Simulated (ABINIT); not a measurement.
**KI (Pm-3m): G0W0 in ABINIT against the k mesh**

How does the gap of KI (Pm-3m) converge in the k mesh?

Main program and level: ABINIT 10.8.3; LDA and many-body steps on it, plane waves.

## Step 1: Starting point

Symmetry: Pm-3m, No. 221, cubic system. The conventional cell has a = 4.291 Å, b = 4.291 Å, c = 4.291 Å, α = 90.00°, β = 90.00°, γ = 90.00°. Nearest to K lie 8 I at 3.72 Å. I has 8 K at 3.72 Å nearest. Farther neighbours and most contacts between anions are not listed.

The cell and positions are those that the Materials Project relaxed with its own functionals (PBE, PBE+U or r2SCAN), kept fixed. This is not the form that KI usually takes at ambient conditions. Spin-orbit coupling is left out unless a step names it.

## Step 2: Empty states on the mesh, 2×2×2 mesh, 144 bands

This step: ABINIT 10.8.3; DFT, LDA, plane waves, norm-conserving pseudopotentials.

The sums over transitions need many empty states on a uniform mesh; this step solves for them.

Input file run.abi:

```
acell 3*1.0 Angstrom
rprim 
  4.291196660000 0.000000000000 0.000000000000
  0.000000000000 4.291196660000 0.000000000000
  0.000000000000 0.000000000000 4.291196660000
ntypat 2
znucl 19 53
natom 2
typat 1 2
xred 
  0.000000000000 0.000000000000 0.000000000000
  0.500000000000 0.500000000000 0.500000000000
pp_dirpath "pseudos"
pseudos "K.upf, I.upf"
ecut 32
ngkpt 2 2 2
nshiftk 1
shiftk 0 0 0
kptopt 1
chksymbreak 0
irdden 1
istwfk *1
nband 144
prtvol 0
optdriver 6
gwr_task "HDIAGO"
paral_kgb 0
occopt 1
indata_prefix "in"
outdata_prefix "out"
tmpdata_prefix "tmp"
```

On the command line:

```bash
> OMP_NUM_THREADS=1 mpirun -n 4 abinit run.abi > log
```

Numbers of over 12 decimals in the logs are rounded to 6 here.

Output:

```text
.Version 10.8.3 of ABINIT. v10.8.2 released Aug 2026.

 Symmetries : space group Pm -3 m (#221); Bravais cP (primitive cubic)
[... echo of the input left out ...]
== DATASET  1 ==================================================================
-   mpi_nproc: 4, omp_nthreads: 1 (-1 if OMP is not activated)

--- !DatasetInfo
iteration_state: {dtset: 1, }
dimensions: {natom: 2, nkpt: 4, mband: 144, nsppol: 1, nspinor: 1, nspden: 1, mpw: 4636, }
cutoff_energies: {ecut:  32.0, pawecutdg:  -1.0, }
[...]
Indirect band gap semiconductor
 Fundamental gap:     2.984 (eV)
   VBM:     1.313 (eV) at k: [ 5.0000E-01,  5.0000E-01,  0.0000E+00]
   CBM:     4.297 (eV) at k: [ 0.0000E+00,  0.0000E+00,  0.0000E+00]
 Direct gap:         3.352 (eV) at k: [ 0.0000E+00,  0.0000E+00,  0.0000E+00]

== END DATASET(S) ==============================================================
================================================================================

 -outvars: echo values of variables after computation  --------
           etotal      0.0000000000E+00
            nband         144
             nkpt           4
          spgroup         221
 [... the other variables as echoed above ...]

 Calculation completed.
```

Elapsed: 69 s, on 4 MPI ranks of Arm Neoverse V1, shared host; peak memory 4.8 GiB; 4.6 min of CPU time.

This step gave:

| Quantity | Value |
| --- | --- |
| gap | 2.984 eV |
| k of the valence top | 0.5, 0.5, 0 |
| k of the conduction bottom | 0, 0, 0 |
| least direct gap | 3.352 eV |
| k points computed | 4 |
| lowest point of the top converged band, above the valence top | 69.7366 eV |

On this mesh the gap is 2.984 eV.

The density comes from a self-consistent run that is not shown.

## Step 3: Empty states on the mesh, 1×1×1 mesh, 44 bands

Edit run.abi of step 2 so:

```diff
@@ -15,3 +15,3 @@
 ecut 32
-ngkpt 2 2 2
+ngkpt 1 1 1
 nshiftk 1
@@ -20,10 +20,10 @@
 chksymbreak 0
+iscf -2
 irdden 1
 istwfk *1
-nband 144
+nband 44
+nbdbuf 4
+tolwfr 1e-09
+nstep 60
 prtvol 0
-optdriver 6
-gwr_task "HDIAGO"
-paral_kgb 0
-occopt 1
 indata_prefix "in"
```

Output:

```text
.Version 10.8.3 of ABINIT. v10.8.2 released Aug 2026.

 Symmetries : space group Pm -3 m (#221); Bravais cP (primitive cubic)
[... echo of the input left out ...]
== DATASET  1 ==================================================================
-   mpi_nproc: 4, omp_nthreads: 1 (-1 if OMP is not activated)
-    --> not optimal distribution: autoparal keyword recommended in input file <--

--- !DatasetInfo
iteration_state: {dtset: 1, }
dimensions: {natom: 2, nkpt: 1, mband: 44, nsppol: 1, nspinor: 1, nspden: 1, mpw: 4625, }
cutoff_energies: {ecut:  32.0, pawecutdg:  -1.0, }
[...]
0.56081    0.69060    0.71541    0.71541    0.75086    0.89210    0.89210    0.89210
   0.98097    0.98097    0.98097    1.02836    1.02836    1.02836    1.04899    1.04899
   1.06195    1.20944    1.20944    1.21073

== END DATASET(S) ==============================================================
================================================================================

 -outvars: echo values of variables after computation  --------
            nband          44
             nkpt           1
          spgroup         221
 [... the other variables as echoed above ...]

 Calculation completed.
```

The job ended after 5.7 s (4 MPI ranks; peak memory 0.24 GiB; 22 s of CPU time).

This step gave:

- gap: 3.352 eV
- k of the valence top: 0, 0, 0
- k of the conduction bottom: 0, 0, 0
- least direct gap: 3.352 eV
- k points computed: 1
- lowest point of the top converged band, above the valence top: 27.60 eV

On this mesh the gap is 3.352 eV.

## Step 4: Empty states on the mesh, 4×4×4 mesh, 44 bands

Edit run.abi of step 3 so:

```diff
@@ -15,3 +15,3 @@
 ecut 32
-ngkpt 1 1 1
+ngkpt 4 4 4
 nshiftk 1
```

Output:

```text
.Version 10.8.3 of ABINIT. v10.8.2 released Aug 2026.

 Symmetries : space group Pm -3 m (#221); Bravais cP (primitive cubic)
[... echo of the input left out ...]
== DATASET  1 ==================================================================
-   mpi_nproc: 4, omp_nthreads: 1 (-1 if OMP is not activated)

--- !DatasetInfo
iteration_state: {dtset: 1, }
dimensions: {natom: 2, nkpt: 10, mband: 44, nsppol: 1, nspinor: 1, nspden: 1, mpw: 4636, }
cutoff_energies: {ecut:  32.0, pawecutdg:  -1.0, }
[...]
0.56081    0.69060    0.71541    0.71541    0.75086    0.89210    0.89210    0.89210
   0.98097    0.98097    0.98097    1.02836    1.02836    1.02836    1.04899    1.04899
   1.06195    1.20944    1.20944    1.21073
 prteigrs : prtvol=0 or 1, do not print more k-points.

== END DATASET(S) ==============================================================
================================================================================

 -outvars: echo values of variables after computation  --------
            nband          44
             nkpt          10
          spgroup         221
 [... the other variables as echoed above ...]

 Calculation completed.
```

It took 15 s on 4 MPI ranks; peak memory 0.29 GiB.

This step gave:

```yaml
gap: 2.984 eV
k_of_the_valence_top: 0.5, 0.5, 0
k_of_the_conduction_bottom: 0, 0, 0
least_direct_gap: 3.352 eV
k_points_computed: 10
lowest_point_of_the_top_converged_band_above_the_valence_top: 26.36 eV
```

On this mesh the gap is 2.984 eV.

## Step 5: Screening, 1×1×1 mesh, 40 bands, screening to 106.1 eV

The RPA dielectric matrix is built and inverted for each q.

This step: RPA screening on LDA, plane waves, norm-conserving pseudopotentials.

Edit run.abi of step 4 so:

```diff
@@ -15,3 +15,3 @@
 ecut 32
-ngkpt 4 4 4
+ngkpt 1 1 1
 nshiftk 1
@@ -20,10 +20,11 @@
 chksymbreak 0
-iscf -2
-irdden 1
 istwfk *1
-nband 44
-nbdbuf 4
-tolwfr 1e-09
-nstep 60
-prtvol 0
+occopt 1
+irdwfk 1
+optdriver 3
+nband 40
+ecuteps 3.9
+inclvkb 2
+awtr 1
+symchi 1
 indata_prefix "in"
```

Output:

```text
.Version 10.8.3 of ABINIT. v10.8.2 released Aug 2026.

 Symmetries : space group Pm -3 m (#221); Bravais cP (primitive cubic)
[... echo of the input left out ...]
== DATASET  1 ==================================================================
-   mpi_nproc: 4, omp_nthreads: 1 (-1 if OMP is not activated)

--- !DatasetInfo
iteration_state: {dtset: 1, }
dimensions: {natom: 2, nkpt: 1, mband: 40, nsppol: 1, nspinor: 1, nspden: 1, mpw: 4625, }
cutoff_energies: {ecut:  32.0, pawecutdg:  -1.0, }
electrons: {nelect:   1.60000000E+01, charge:   0.00000000E+00, occopt:   1.00000000E+00, tsmear:   1.00000000E-02, }

 SCREENING: Calculation of the susceptibility and dielectric matrices

 Based on a program developped by R.W. Godby, V. Olevano, G. Onida, and L. Reining.
 Incorporated in ABINIT by V. Olevano, G.-M. Rignanese, and M. Torrent.
.Using double precision arithmetic ; gwpc =  8

[... cell and pseudopotentials left out ...]
--------------------------------------------------------------------------------

 ==== K-mesh for the wavefunctions ====
 Number of points in the irreducible wedge :     1
[... list of points left out ...]
 Together with 48 symmetry operations and time-reversal symmetry
 yields     1 points in the full Brillouin Zone.

 ==== Q-mesh for the screening function ====
 Number of points in the irreducible wedge :     1
[... list of points left out ...]
 Together with 48 symmetry operations and time-reversal symmetry
 yields     1 points in the full Brillouin Zone.

 setmesh: FFT mesh size selected  =    27x   27x   27
          total number of points  =        19683

 vcoul_init : cutoff-mode = AUXILIARY_FUNCTION
 q-points for optical limit:   1
     1)      0.000010    0.000020    0.000030

- screening: taking advantage of time-reversal symmetry
- Maximum band index for partially occupied states nbvw = 8
- Remaining bands to be divided among processors   nbcw = 32
- Number of bands treated by each node ~8

 Number of electrons calculated from density =   16.0000; Expected =   16.0000
 average of density, n =  0.030005
 r_s =    1.9964
 omega_plasma =   16.7090 [eV]

 calculating chi0 at frequencies [eV] :
  1    0.000000E+00    0.000000E+00
  2    0.000000E+00    1.670897E+01

--------------------------------------------------------------------------------
  q-point number  1        q = ( 0.000000, 0.000000, 0.000000) [r.l.u.]
--------------------------------------------------------------------------------
[... chi0 elements left out ...]
 For q-point:  0.000010 0.000020 0.000030
  dielectric constant =  12.3742
  dielectric constant without local fields =  15.2535

  Average fulfillment of the sum rule on Im[epsilon] for q-point    1 :     53.13  [%]
[... wings left out ...]
== END DATASET(S) ==============================================================
================================================================================

 -outvars: echo values of variables after computation  --------
           etotal      0.0000000000E+00
            nband          40
             nkpt           1
          spgroup         221
 [... the other variables as echoed above ...]

 Calculation completed.
```

Wall time 2.5 s (4 MPI ranks); peak memory 0.1 GiB.

Numbers from this step:

| Property | Result |
| --- | --- |
| ε∞ with local fields, on this mesh, along the program's q direction | 12.37 |
| the same without local fields | 15.25 |
| plasma frequency | 16.71 eV |
| plane waves in the screening matrix | 179 |

Local fields lower ε∞ by 19 %. On a Γ-centred mesh this coarse the value itself is usually too large, while a short band sum pulls it down.

## Step 6: 1×1×1

This step: G0W0 on LDA, plane waves, norm-conserving pseudopotentials.

Edit run.abi of step 5 so:

```diff
@@ -23,8 +23,15 @@
 irdwfk 1
-optdriver 3
+optdriver 4
 nband 40
+gwcalctyp 0
+ecutsigx 32
+symsigma 1
+nkptgw 1
+kptgw 
+  0.0000000000 0.0000000000 0.0000000000
+bdgw 
+  6 11
 ecuteps 3.9
-inclvkb 2
-awtr 1
-symchi 1
+irdscr 1
+ppmodel 1
 indata_prefix "in"
```

Output:

```text
.Version 10.8.3 of ABINIT. v10.8.2 released Aug 2026.

 Symmetries : space group Pm -3 m (#221); Bravais cP (primitive cubic)
[... echo of the input left out ...]
== DATASET  1 ==================================================================
-   mpi_nproc: 4, omp_nthreads: 1 (-1 if OMP is not activated)

--- !DatasetInfo
iteration_state: {dtset: 1, }
dimensions: {natom: 2, nkpt: 1, mband: 40, nsppol: 1, nspinor: 1, nspden: 1, mpw: 4625, }
cutoff_energies: {ecut:  32.0, pawecutdg:  -1.0, }
electrons: {nelect:   1.60000000E+01, charge:   0.00000000E+00, occopt:   1.00000000E+00, tsmear:   1.00000000E-02, }

 SIGMA: Calculation of the GW corrections

 Based on a program developped by R.W. Godby, V. Olevano, G. Onida, and L. Reining.
 Incorporated in ABINIT by V. Olevano, G.-M. Rignanese, and M. Torrent.
.Using double precision arithmetic ; gwpc =  8

[... cell and pseudopotentials left out ...]
--------------------------------------------------------------------------------

 ==== K-mesh for the wavefunctions ====
 Number of points in the irreducible wedge :     1
[... list of points left out ...]
 Together with 48 symmetry operations and time-reversal symmetry
 yields     1 points in the full Brillouin Zone.

 ==== Q-mesh for screening function ====
 Number of points in the irreducible wedge :     1
[... list of points left out ...]
 Together with 48 symmetry operations and time-reversal symmetry
 yields     1 points in the full Brillouin Zone.

 vcoul_init : cutoff-mode = AUXILIARY_FUNCTION
 q-points for optical limit:   1
     1)      0.000010    0.000020    0.000030
 setmesh: FFT mesh size selected  =    45x   45x   45
          total number of points  =        91125

 Number of electrons calculated from density =   16.0000; Expected =   16.0000
 average of density, n =  0.030005
 r_s =    1.9964
 omega_plasma =   16.7090 [eV]

 === KS Band Gaps ===
  >>>> For spin  1
   Minimum direct gap =   3.3522 [eV], located at k-point      :   0.0000  0.0000  0.0000
   Fundamental gap    =   3.3522 [eV], Top of valence bands at :   0.0000  0.0000  0.0000
                                       Bottom of conduction at :   0.0000  0.0000  0.0000
 SIGMA fundamental parameters:
 PLASMON POLE MODEL  1
 number of plane-waves for SigmaX                 4625
 number of plane-waves for SigmaC and W            179
 number of plane-waves for wavefunctions          4625
 number of bands                                    40
 number of independent spin polarizations            1
 number of spinorial components                      1
 number of k-points in IBZ                           1
 number of q-points in IBZ                           1
 number of symmetry operations                      48
 number of k-points in BZ                            1
 number of q-points in BZ                            1
 number of frequencies for dSigma/dE                 9
 frequency step for dSigma/dE [eV]                0.25
 number of omega for Sigma on real axis              0
 max omega for Sigma on real axis  [eV]           0.00
 zcut for avoiding poles [eV]                     0.10

 EPSILON^-1 parameters (SCR file):
 dimension of the eps^-1 matrix on file            179
 dimension of the eps^-1 matrix used               179
 number of plane-waves for wavefunctions          4625
 number of bands                                    40
 number of q-points in IBZ                           1
 number of frequencies                               2
 number of real frequencies                          1
 number of imag frequencies                          1

 matrix elements of self-energy operator (all in [eV])

 Perturbative Calculation

--- !SelfEnergy_ee
iteration_state: {dtset: 1, }
kpoint     : [   0.000,    0.000,    0.000, ]
spin       : 1
KS_gap     :    3.352
QP_gap     :    3.677
Delta_QP_KS:    0.324
data: !SigmaeeData |
     Band     E0 <VxcDFT>   SigX SigC(E0)      Z dSigC/dE  Sig(E)    E-E0       E
        6   0.944 -11.234 -17.190   4.961   0.737  -0.357 -11.968  -0.733   0.211
        7   0.944 -11.234 -17.190   4.961   0.737  -0.357 -11.968  -0.733   0.211
        8   0.944 -11.234 -17.190   4.961   0.737  -0.357 -11.968  -0.733   0.211
        9   4.297  -7.226  -2.290  -5.472   0.762  -0.312  -7.635  -0.409   3.888
       10   5.876  -7.424  -2.360  -5.411   0.762  -0.312  -7.689  -0.265   5.610
       11   5.876  -7.424  -2.360  -5.411   0.762  -0.312  -7.689  -0.265   5.610

 New Fermi energy :        7.531865E-02 Ha ,    2.049525E+00 eV

 === QP Band Gaps ===
  >>>> For spin  1
   Minimum direct gap =   3.6766 [eV], located at k-point      :   0.0000  0.0000  0.0000
   Fundamental gap    =   3.6766 [eV], Top of valence bands at :   0.0000  0.0000  0.0000
                                       Bottom of conduction at :   0.0000  0.0000  0.0000

== END DATASET(S) ==============================================================
================================================================================

 -outvars: echo values of variables after computation  --------
           etotal      0.0000000000E+00
            nband          40
             nkpt           1
          spgroup         221
 [... the other variables as echoed above ...]

 Calculation completed.
```

Elapsed: 2.6 s, on 4 MPI ranks; peak memory 0.13 GiB; 10 s of CPU time.

This step gave:

```
G0W0 gap on the points computed              : 3.677 eV
starting gap on the mesh                     : 3.352 eV
k of the valence top                         : 0, 0, 0
k of the conduction bottom                   : 0, 0, 0
Z at the valence top                         : 0.737
Z at the conduction bottom                   : 0.762
least direct G0W0 gap on the computed points : 3.677 eV
```

## Step 7: Screening, 2×2×2 mesh, 40 bands, screening to 106.1 eV

This step: RPA screening on LDA, plane waves, norm-conserving pseudopotentials.

Edit run.abi of step 6 so:

```diff
@@ -15,3 +15,3 @@
 ecut 32
-ngkpt 1 1 1
+ngkpt 2 2 2
 nshiftk 1
@@ -23,15 +23,8 @@
 irdwfk 1
-optdriver 4
+optdriver 3
 nband 40
-gwcalctyp 0
-ecutsigx 32
-symsigma 1
-nkptgw 1
-kptgw 
-  0.0000000000 0.0000000000 0.0000000000
-bdgw 
-  6 11
 ecuteps 3.9
-irdscr 1
-ppmodel 1
+inclvkb 2
+awtr 1
+symchi 1
 indata_prefix "in"
```

Output:

```text
.Version 10.8.3 of ABINIT. v10.8.2 released Aug 2026.

 Symmetries : space group Pm -3 m (#221); Bravais cP (primitive cubic)
[... echo of the input left out ...]
== DATASET  1 ==================================================================
-   mpi_nproc: 4, omp_nthreads: 1 (-1 if OMP is not activated)

--- !DatasetInfo
iteration_state: {dtset: 1, }
dimensions: {natom: 2, nkpt: 4, mband: 40, nsppol: 1, nspinor: 1, nspden: 1, mpw: 4636, }
cutoff_energies: {ecut:  32.0, pawecutdg:  -1.0, }
electrons: {nelect:   1.60000000E+01, charge:   0.00000000E+00, occopt:   1.00000000E+00, tsmear:   1.00000000E-02, }

 SCREENING: Calculation of the susceptibility and dielectric matrices

 Based on a program developped by R.W. Godby, V. Olevano, G. Onida, and L. Reining.
 Incorporated in ABINIT by V. Olevano, G.-M. Rignanese, and M. Torrent.
.Using double precision arithmetic ; gwpc =  8

[... cell and pseudopotentials left out ...]
--------------------------------------------------------------------------------

 ==== K-mesh for the wavefunctions ====
 Number of points in the irreducible wedge :     4
[... list of points left out ...]
 Together with 48 symmetry operations and time-reversal symmetry
 yields     8 points in the full Brillouin Zone.

 ==== Q-mesh for the screening function ====
 Number of points in the irreducible wedge :     4
[... list of points left out ...]
 Together with 48 symmetry operations and time-reversal symmetry
 yields     8 points in the full Brillouin Zone.

 setmesh: FFT mesh size selected  =    27x   27x   27
          total number of points  =        19683

 vcoul_init : cutoff-mode = AUXILIARY_FUNCTION
 q-points for optical limit:   1
     1)      0.000010    0.000020    0.000030

- screening: taking advantage of time-reversal symmetry
- Maximum band index for partially occupied states nbvw = 8
- Remaining bands to be divided among processors   nbcw = 32
- Number of bands treated by each node ~8

 Number of electrons calculated from density =   16.0000; Expected =   16.0000
 average of density, n =  0.030005
 r_s =    1.9964
 omega_plasma =   16.7090 [eV]

 calculating chi0 at frequencies [eV] :
  1    0.000000E+00    0.000000E+00
  2    0.000000E+00    1.670897E+01

--------------------------------------------------------------------------------
  q-point number  1        q = ( 0.000000, 0.000000, 0.000000) [r.l.u.]
--------------------------------------------------------------------------------
[... chi0 elements left out ...]
 For q-point:  0.000010 0.000020 0.000030
  dielectric constant =   4.7922
  dielectric constant without local fields =   5.7419

  Average fulfillment of the sum rule on Im[epsilon] for q-point    1 :     55.87  [%]
[... wings left out ...]
  q-point number  2        q = ( 0.500000, 0.000000, 0.000000) [r.l.u.]
--------------------------------------------------------------------------------
[... chi0 elements left out ...]
  Average fulfillment of the sum rule on Im[epsilon] for q-point    2 :     69.49  [%]

 [... 2 further q-points ...]
```

The job ended after 3.3 s (4 MPI ranks; peak memory 0.44 GiB).

Numbers from this step:

```
ε∞ with local fields, on this mesh, along the program's q direction : 4.792
the same without local fields                                       : 5.742
plasma frequency                                                    : 16.71 eV
plane waves in the screening matrix                                 : 179
```

[end of part 1 of 2]

[Paths, hosts, dates, memory and timing lines, banners, echoed tables and standing remarks are left out of the program output.]

[Logs are printed without paths, hosts, clocks, repeated set-up lines and the standing remarks that a program may print on its own settings, such as how far it seeks lower states.]

[Runs of the session that timed out or met a known fault of the program may be left out.]

[Hosts, paths, dates, database ids (printed as entryN), source tags and the programs' standing remarks are cut or masked in the printed files.]

[G0W0 gaps are taken among the corrected bands and points alone; a level outside them can change the order at an edge.]

[Where the unnamed code stands beside ABINIT at settings called matched, ABINIT's density can come from a denser mesh and the files from another edition; pairs whose starting gaps differed by over 0.03 eV were left out, so agreement reads better than it is.]
